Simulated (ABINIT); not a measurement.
An input for ABINIT 10.8.3 (PbI2 (P-3m1)):

```
acell 3*1.0 Angstrom
rprim 
  4.554999999978 0.000000000005 0.000000000000
  -2.277499999993 3.944745714217 0.000000000000
  0.000000000000 0.000000000000 6.977000000000
ntypat 2
znucl 82 53
natom 3
typat 1 2 2
xred 
  0.000000000000 0.000000000000 0.000000000000
  0.333333333333 0.666666666667 0.265000000000
  0.666666666667 0.333333333333 0.735000000000
pp_dirpath "pseudos"
pseudos "Pb.upf, I.upf"
ecut 34
ngkpt 3 3 2
nshiftk 1
shiftk 0 0 0
kptopt 1
chksymbreak 0
istwfk *1
occopt 1
irdwfk 1
optdriver 3
nband 119
ecuteps 3.9
inclvkb 2
awtr 1
symchi 1
irdqps 1
gwcalctyp 10
nqptdm 5
qptdm 
  0.3333333333 0.0000000000 0.0000000000
  0.3333333333 0.3333333333 0.0000000000
  0.0000000000 0.0000000000 0.5000000000
  0.3333333333 0.0000000000 0.5000000000
  0.3333333333 0.3333333333 0.5000000000
indata_prefix "in"
outdata_prefix "out"
tmpdata_prefix "tmp"
```

```sh
OMP_NUM_THREADS=1 mpirun -n 8 abinit run.abi > log; mrgscr < mrgscr.stdin
```

Question: How long will it take on 8 MPI ranks of Arm Neoverse V2, shared host, and how much memory?

It took 16 s; on shared hardware allow 7.8 s to 31 s. Peak host memory was 1.8 GiB.

[Paths, hosts, dates, memory and timing lines, banners, echoed tables and standing remarks are left out of the program output.]

[Logs are printed without paths, hosts, clocks, repeated set-up lines and the standing remarks that a program may print on its own settings, such as how far it seeks lower states.]

[Runs of the session that timed out or met a known fault of the program may be left out.]

[Hosts, paths, dates, database ids (printed as entryN), source tags and the programs' standing remarks are cut or masked in the printed files.]

[G0W0 gaps are taken among the corrected bands and points alone; a level outside them can change the order at an edge.]

[Where the unnamed code stands beside ABINIT at settings called matched, ABINIT's density can come from a denser mesh and the files from another edition; pairs whose starting gaps differed by over 0.03 eV were left out, so agreement reads better than it is.]
